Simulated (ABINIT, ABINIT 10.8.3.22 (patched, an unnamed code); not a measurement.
# AlP (P6_3mc): bands and cutoff in G0W0 with ABINIT

What does each rung of G0W0 on AlP (P6_3mc) cost, and what does it buy?

Program: ABINIT 10.8.3.22 (patched build). Level of theory: LDA and many-body steps on it, plane waves. Results are calculated unless marked as measured.

## 1. The structure

The structure is hexagonal, space group P6_3mc (No. 186). Conventional cell: a = 3.863 Å, b = 3.863 Å, c = 6.341 Å, α = 90.00°, β = 90.00°, γ = 120.00°. Nearest to Al lie 4 P at 2.37 to 2.38 Å. Nearest to P lie 4 Al at 2.37 to 2.38 Å. Farther neighbours are not listed.

The cell and positions are those that the Materials Project relaxed with its own functionals (PBE, PBE+U or r2SCAN), kept fixed. This is not the form that AlP usually takes at ambient conditions.

## 2. Empty states on the mesh, 3×3×2 mesh, 212 bands

This step: ABINIT 10.8.3.22 (patched build); DFT, LDA, plane waves, norm-conserving pseudopotentials.

The sums over transitions need many empty states on a uniform mesh; this step solves for them.

Contents of run.abi:

```
acell 3*1.0 Angstrom
rprim 
  3.863482788917 0.000000000021 0.000000000000
  -1.931741394477 3.345874242275 0.000000000000
  0.000000000000 0.000000000000 6.341443150000
ntypat 2
znucl 13 15
natom 4
typat 1 1 2 2
xred 
  0.333333333333 0.666666666667 0.000069000000
  0.666666666667 0.333333333333 0.500069000000
  0.333333333333 0.666666666667 0.374931000000
  0.666666666667 0.333333333333 0.874931000000
pp_dirpath "pseudos"
pseudos "Al.upf, P.upf"
ecut 18
ngkpt 3 3 2
nshiftk 1
shiftk 0 0 0
kptopt 1
chksymbreak 0
iscf -2
irdden 1
istwfk *1
nband 212
nbdbuf 18
tolwfr 1e-09
nstep 60
prtvol 0
indata_prefix "in"
outdata_prefix "out"
tmpdata_prefix "tmp"
```

Started as:

```
> abinit run.abi > log
```

Numbers of over 12 decimals in the logs are rounded to 6 here.

Output:

```text
.Version 10.8.3.22 of ABINIT. v10.8.2 released Aug 2026.

 Symmetries : space group P6_3 m c (#186); Bravais hP (primitive hexag.)
[... echo of the input left out ...]
== DATASET  1 ==================================================================
-   mpi_nproc: 1, omp_nthreads: -1 (-1 if OMP is not activated)

--- !DatasetInfo
iteration_state: {dtset: 1, }
dimensions: {natom: 4, nkpt: 6, mband: 212, nsppol: 1, nspinor: 1, nspden: 1, mpw: 2040, }
cutoff_energies: {ecut:  18.0, pawecutdg:  -1.0, }
[...]
3.50255    3.50255    3.51463    3.52557    3.52859    3.52859    3.53266    3.55053
   3.55053    3.57129    3.57129    3.57876    3.57876    3.58737    3.61356    3.61357
   3.61509    3.65770    3.65801    3.66274
 prteigrs : prtvol=0 or 1, do not print more k-points.

== END DATASET(S) ==============================================================
================================================================================

 -outvars: echo values of variables after computation  --------
            nband         212
             nkpt           6
          spgroup         186
 [... the other variables as echoed above ...]

 Calculation completed.
```

Wall time 90 s (1 MPI rank of Arm Neoverse V1, shared host); peak memory 0.1 GiB.

Numbers from this step:

| Property | Result |
| --- | --- |
| gap | 2.102 eV |
| k of the valence top | 0, 0, 0 |
| k of the conduction bottom | 0.3333, 0.3333, 0 |
| least direct gap | 2.257 eV |
| k points computed | 6 |
| lowest point of the top converged band, above the valence top | 89.5883 eV |

On this mesh the gap is 2.102 eV.

The density comes from a self-consistent run that is not shown.

## 3. Screening, 3×3×2 mesh, 31 bands, screening to 62.6 eV

The RPA dielectric matrix is built and inverted for each q.

This step: RPA screening on LDA, plane waves, norm-conserving pseudopotentials.

run.abi, as its differences from that of step 2:

```diff
@@ -22,10 +22,11 @@
 chksymbreak 0
-iscf -2
-irdden 1
 istwfk *1
-nband 212
-nbdbuf 18
-tolwfr 1e-09
-nstep 60
-prtvol 0
+occopt 1
+irdwfk 1
+optdriver 3
+nband 31
+ecuteps 2.3
+inclvkb 2
+awtr 1
+symchi 1
 indata_prefix "in"
```

Started as:

```
> abinit run.abi > log
```

Output:

```text
.Version 10.8.3.22 of ABINIT. v10.8.2 released Aug 2026.

 Symmetries : space group P6_3 m c (#186); Bravais hP (primitive hexag.)
[... echo of the input left out ...]
== DATASET  1 ==================================================================
-   mpi_nproc: 1, omp_nthreads: -1 (-1 if OMP is not activated)

--- !DatasetInfo
iteration_state: {dtset: 1, }
dimensions: {natom: 4, nkpt: 6, mband: 31, nsppol: 1, nspinor: 1, nspden: 1, mpw: 2040, }
cutoff_energies: {ecut:  18.0, pawecutdg:  -1.0, }
electrons: {nelect:   1.60000000E+01, charge:   0.00000000E+00, occopt:   1.00000000E+00, tsmear:   1.00000000E-02, }

 SCREENING: Calculation of the susceptibility and dielectric matrices

 Based on a program developped by R.W. Godby, V. Olevano, G. Onida, and L. Reining.
 Incorporated in ABINIT by V. Olevano, G.-M. Rignanese, and M. Torrent.
.Using double precision arithmetic ; gwpc =  8

[... cell and pseudopotentials left out ...]
--------------------------------------------------------------------------------

 ==== K-mesh for the wavefunctions ====
 Number of points in the irreducible wedge :     6
[... list of points left out ...]
 Together with 12 symmetry operations and time-reversal symmetry
 yields    18 points in the full Brillouin Zone.

 ==== Q-mesh for the screening function ====
 Number of points in the irreducible wedge :     6
[... list of points left out ...]
 Together with 12 symmetry operations and time-reversal symmetry
 yields    18 points in the full Brillouin Zone.

 setmesh: FFT mesh size selected  =    18x   18x   32
          total number of points  =        10368

 vcoul_init : cutoff-mode = AUXILIARY_FUNCTION
 q-points for optical limit:   1
     1)      0.000010    0.000020    0.000030

- screening: taking advantage of time-reversal symmetry
- Maximum band index for partially occupied states nbvw = 8
- Remaining bands to be divided among processors   nbcw = 23
- Number of bands treated by each node ~23

 Number of electrons calculated from density =   16.0000; Expected =   16.0000
 average of density, n =  0.028923
 r_s =    2.0209
 omega_plasma =   16.4051 [eV]

 calculating chi0 at frequencies [eV] :
  1    0.000000E+00    0.000000E+00
  2    0.000000E+00    1.640510E+01

--------------------------------------------------------------------------------
  q-point number  1        q = ( 0.000000, 0.000000, 0.000000) [r.l.u.]
--------------------------------------------------------------------------------
[... chi0 elements left out ...]
 For q-point:  0.000010 0.000020 0.000030
  dielectric constant =  11.8353
  dielectric constant without local fields =  13.5483

  Average fulfillment of the sum rule on Im[epsilon] for q-point    1 :     50.47  [%]
[... wings left out ...]
  q-point number  2        q = ( 0.333333, 0.000000, 0.000000) [r.l.u.]
--------------------------------------------------------------------------------
[... chi0 elements left out ...]
  Average fulfillment of the sum rule on Im[epsilon] for q-point    2 :     62.62  [%]

 [... 4 further q-points ...]
```

Run time: 4.6 s. Hardware: 1 MPI rank; peak memory 0.09 GiB.

This step gave:

- ε∞ with local fields, on this mesh, along the program's q direction: 11.84
- the same without local fields: 13.55
- plasma frequency: 16.41 eV
- plane waves in the screening matrix: 99

Local fields lower ε∞ by 13 %. On a Γ-centred mesh this coarse the value itself is usually too large, while a short band sum pulls it down.

## 4. 31 bands, 62.6 eV

The self-energy is evaluated for the states that the input lists, and the levels follow from it, in one-shot runs by the linearised quasiparticle equation.

This step: G0W0 on LDA, plane waves, norm-conserving pseudopotentials.

run.abi, as its differences from that of step 3:

```diff
@@ -25,8 +25,17 @@
 irdwfk 1
-optdriver 3
+optdriver 4
 nband 31
+gwcalctyp 0
+ecutsigx 18
+symsigma 1
+nkptgw 2
+kptgw 
+  0.0000000000 0.0000000000 0.0000000000
+  0.3333333333 0.3333333333 0.0000000000
+bdgw 
+  7 10
+  6 11
 ecuteps 2.3
-inclvkb 2
-awtr 1
-symchi 1
+irdscr 1
+ppmodel 1
 indata_prefix "in"
```

Started as:

```
> abinit run.abi > log
```

Output:

```text
.Version 10.8.3.22 of ABINIT. v10.8.2 released Aug 2026.

 Symmetries : space group P6_3 m c (#186); Bravais hP (primitive hexag.)
[... echo of the input left out ...]
== DATASET  1 ==================================================================
-   mpi_nproc: 1, omp_nthreads: -1 (-1 if OMP is not activated)

--- !DatasetInfo
iteration_state: {dtset: 1, }
dimensions: {natom: 4, nkpt: 6, mband: 31, nsppol: 1, nspinor: 1, nspden: 1, mpw: 2040, }
cutoff_energies: {ecut:  18.0, pawecutdg:  -1.0, }
electrons: {nelect:   1.60000000E+01, charge:   0.00000000E+00, occopt:   1.00000000E+00, tsmear:   1.00000000E-02, }

 SIGMA: Calculation of the GW corrections

 Based on a program developped by R.W. Godby, V. Olevano, G. Onida, and L. Reining.
 Incorporated in ABINIT by V. Olevano, G.-M. Rignanese, and M. Torrent.
.Using double precision arithmetic ; gwpc =  8

[... cell and pseudopotentials left out ...]
--------------------------------------------------------------------------------

 ==== K-mesh for the wavefunctions ====
 Number of points in the irreducible wedge :     6
[... list of points left out ...]
 Together with 12 symmetry operations and time-reversal symmetry
 yields    18 points in the full Brillouin Zone.

 ==== Q-mesh for screening function ====
 Number of points in the irreducible wedge :     6
[... list of points left out ...]
 Together with 12 symmetry operations and time-reversal symmetry
 yields    18 points in the full Brillouin Zone.

 vcoul_init : cutoff-mode = AUXILIARY_FUNCTION
 q-points for optical limit:   1
     1)      0.000010    0.000020    0.000030
 setmesh: FFT mesh size selected  =    27x   27x   48
          total number of points  =        34992

 Number of electrons calculated from density =   16.0000; Expected =   16.0000
 average of density, n =  0.028923
 r_s =    2.0209
 omega_plasma =   16.4051 [eV]

 === KS Band Gaps ===
  >>>> For spin  1
   Minimum direct gap =   2.2566 [eV], located at k-point      :   0.0000  0.0000  0.0000
   Fundamental gap    =   2.1020 [eV], Top of valence bands at :   0.0000  0.0000  0.0000
                                       Bottom of conduction at :   0.3333  0.3333  0.0000
 SIGMA fundamental parameters:
 PLASMON POLE MODEL  1
 number of plane-waves for SigmaX                 1985
 number of plane-waves for SigmaC and W             99
 number of plane-waves for wavefunctions          1985
 number of bands                                    31
 number of independent spin polarizations            1
 number of spinorial components                      1
 number of k-points in IBZ                           6
 number of q-points in IBZ                           6
 number of symmetry operations                      12
 number of k-points in BZ                           18
 number of q-points in BZ                           18
 number of frequencies for dSigma/dE                 9
 frequency step for dSigma/dE [eV]                0.25
 number of omega for Sigma on real axis              0
 max omega for Sigma on real axis  [eV]           0.00
 zcut for avoiding poles [eV]                     0.10

 EPSILON^-1 parameters (SCR file):
 dimension of the eps^-1 matrix on file             99
 dimension of the eps^-1 matrix used                99
 number of plane-waves for wavefunctions          1985
 number of bands                                    31
 number of q-points in IBZ                           6
 number of frequencies                               2
 number of real frequencies                          1
 number of imag frequencies                          1

 matrix elements of self-energy operator (all in [eV])

 Perturbative Calculation

--- !SelfEnergy_ee
iteration_state: {dtset: 1, }
kpoint     : [   0.000,    0.000,    0.000, ]
spin       : 1
KS_gap     :    2.257
QP_gap     :    3.158
Delta_QP_KS:    0.902
data: !SigmaeeData |
     Band     E0 <VxcDFT>   SigX SigC(E0)      Z dSigC/dE  Sig(E)    E-E0       E
        7   4.125 -11.863 -14.118   2.483   0.779  -0.284 -11.686   0.177   4.303
        8   4.125 -11.863 -14.118   2.483   0.779  -0.284 -11.686   0.177   4.303
        9   6.382  -9.607  -5.102  -3.148   0.795  -0.258  -8.527   1.079   7.461
       10   7.173 -10.176  -5.506  -3.283   0.793  -0.262  -9.077   1.099   8.272

--- !SelfEnergy_ee
iteration_state: {dtset: 1, }
kpoint     : [   0.333,    0.333,    0.000, ]
spin       : 1
KS_gap     :    4.560
QP_gap     :    5.479
Delta_QP_KS:    0.919
data: !SigmaeeData |
     Band     E0 <VxcDFT>   SigX SigC(E0)      Z dSigC/dE  Sig(E)    E-E0       E
        6   1.501 -10.566 -13.352   2.791   0.766  -0.306 -10.562   0.004   1.505
        7   1.501 -10.566 -13.352   2.791   0.766  -0.306 -10.562   0.004   1.505
        8   1.667 -10.640 -13.428   2.759   0.767  -0.303 -10.662  -0.022   1.645
        9   6.227  -8.291  -4.201  -2.978   0.806  -0.240  -7.394   0.897   7.124
       10  10.133 -10.702  -5.455  -3.509   0.777  -0.288  -9.353   1.349  11.482
       11  10.133 -10.702  -5.455  -3.509   0.777  -0.288  -9.353   1.349  11.482

== END DATASET(S) ==============================================================
================================================================================

 -outvars: echo values of variables after computation  --------
           etotal      0.0000000000E+00
            nband          31
             nkpt           6
          spgroup         186
 [... the other variables as echoed above ...]

 Calculation completed.
```

It took 3.3 s on 1 MPI rank; peak memory 0.1 GiB.

This step gave:

- G0W0 gap on the points computed: 2.821 eV
- starting gap on the mesh: 2.102 eV
- k of the valence top: 0, 0, 0
- k of the conduction bottom: 0.3333, 0.3333, 0
- Z at the valence top: 0.779
- Z at the conduction bottom: 0.806
- least direct G0W0 gap on the computed points: 3.158 eV

The gap on the mesh goes from 2.10 eV to 2.82 eV, a correction of +0.72 eV.

## 5. Screening, 3×3×2 mesh, 83 bands, screening to 114.3 eV

This step: RPA screening on LDA, plane waves, norm-conserving pseudopotentials.

run.abi, as its differences from that of step 4:

```diff
@@ -25,17 +25,8 @@
 irdwfk 1
-optdriver 4
-nband 31
-gwcalctyp 0
-ecutsigx 18
-symsigma 1
-nkptgw 2
-kptgw 
-  0.0000000000 0.0000000000 0.0000000000
-  0.3333333333 0.3333333333 0.0000000000
-bdgw 
-  7 10
-  6 11
-ecuteps 2.3
-irdscr 1
-ppmodel 1
+optdriver 3
+nband 83
+ecuteps 4.2
+inclvkb 2
+awtr 1
+symchi 1
 indata_prefix "in"
```

Started as:

```
> abinit run.abi > log
```

Output:

```text
.Version 10.8.3.22 of ABINIT. v10.8.2 released Aug 2026.

 Symmetries : space group P6_3 m c (#186); Bravais hP (primitive hexag.)
[... echo of the input left out ...]
== DATASET  1 ==================================================================
-   mpi_nproc: 1, omp_nthreads: -1 (-1 if OMP is not activated)

--- !DatasetInfo
iteration_state: {dtset: 1, }
dimensions: {natom: 4, nkpt: 6, mband: 83, nsppol: 1, nspinor: 1, nspden: 1, mpw: 2040, }
cutoff_energies: {ecut:  18.0, pawecutdg:  -1.0, }
electrons: {nelect:   1.60000000E+01, charge:   0.00000000E+00, occopt:   1.00000000E+00, tsmear:   1.00000000E-02, }

 SCREENING: Calculation of the susceptibility and dielectric matrices

 Based on a program developped by R.W. Godby, V. Olevano, G. Onida, and L. Reining.
 Incorporated in ABINIT by V. Olevano, G.-M. Rignanese, and M. Torrent.
.Using double precision arithmetic ; gwpc =  8

[... cell and pseudopotentials left out ...]
--------------------------------------------------------------------------------

 ==== K-mesh for the wavefunctions ====
 Number of points in the irreducible wedge :     6
[... list of points left out ...]
 Together with 12 symmetry operations and time-reversal symmetry
 yields    18 points in the full Brillouin Zone.

 ==== Q-mesh for the screening function ====
 Number of points in the irreducible wedge :     6
[... list of points left out ...]
 Together with 12 symmetry operations and time-reversal symmetry
 yields    18 points in the full Brillouin Zone.

 setmesh: FFT mesh size selected  =    18x   18x   36
          total number of points  =        11664

 vcoul_init : cutoff-mode = AUXILIARY_FUNCTION
 q-points for optical limit:   1
     1)      0.000010    0.000020    0.000030

- screening: taking advantage of time-reversal symmetry
- Maximum band index for partially occupied states nbvw = 8
- Remaining bands to be divided among processors   nbcw = 75
- Number of bands treated by each node ~75

 Number of electrons calculated from density =   16.0000; Expected =   16.0000
 average of density, n =  0.028923
 r_s =    2.0209
 omega_plasma =   16.4051 [eV]

 calculating chi0 at frequencies [eV] :
  1    0.000000E+00    0.000000E+00
  2    0.000000E+00    1.640510E+01

--------------------------------------------------------------------------------
  q-point number  1        q = ( 0.000000, 0.000000, 0.000000) [r.l.u.]
--------------------------------------------------------------------------------
[... chi0 elements left out ...]
 For q-point:  0.000010 0.000020 0.000030
  dielectric constant =  11.8394
  dielectric constant without local fields =  13.5567

  Average fulfillment of the sum rule on Im[epsilon] for q-point    1 :     76.22  [%]
[... wings left out ...]
  q-point number  2        q = ( 0.333333, 0.000000, 0.000000) [r.l.u.]
--------------------------------------------------------------------------------
[... chi0 elements left out ...]
  Average fulfillment of the sum rule on Im[epsilon] for q-point    2 :     80.37  [%]

 [... 4 further q-points ...]
```

Run time: 15 s. Hardware: 1 MPI rank; peak memory 0.16 GiB.

This step gave:

- ε∞ with local fields, on this mesh, along the program's q direction: 11.84
- the same without local fields: 13.56
- plasma frequency: 16.41 eV
- plane waves in the screening matrix: 245

(Continued in part 2 of 2.)

[Paths, hosts, dates, memory and timing lines, banners, echoed tables and standing remarks are left out of the program output.]

[Logs are printed without paths, hosts, clocks, repeated set-up lines and the standing remarks that a program may print on its own settings, such as how far it seeks lower states.]

[Runs of the session that timed out or met a known fault of the program may be left out.]

[Hosts, paths, dates, database ids (printed as entryN), source tags and the programs' standing remarks are cut or masked in the printed files.]

[G0W0 gaps are taken among the corrected bands and points alone; a level outside them can change the order at an edge.]

[Where the unnamed code stands beside ABINIT at settings called matched, ABINIT's density can come from a denser mesh and the files from another edition; pairs whose starting gaps differed by over 0.03 eV were left out, so agreement reads better than it is.]
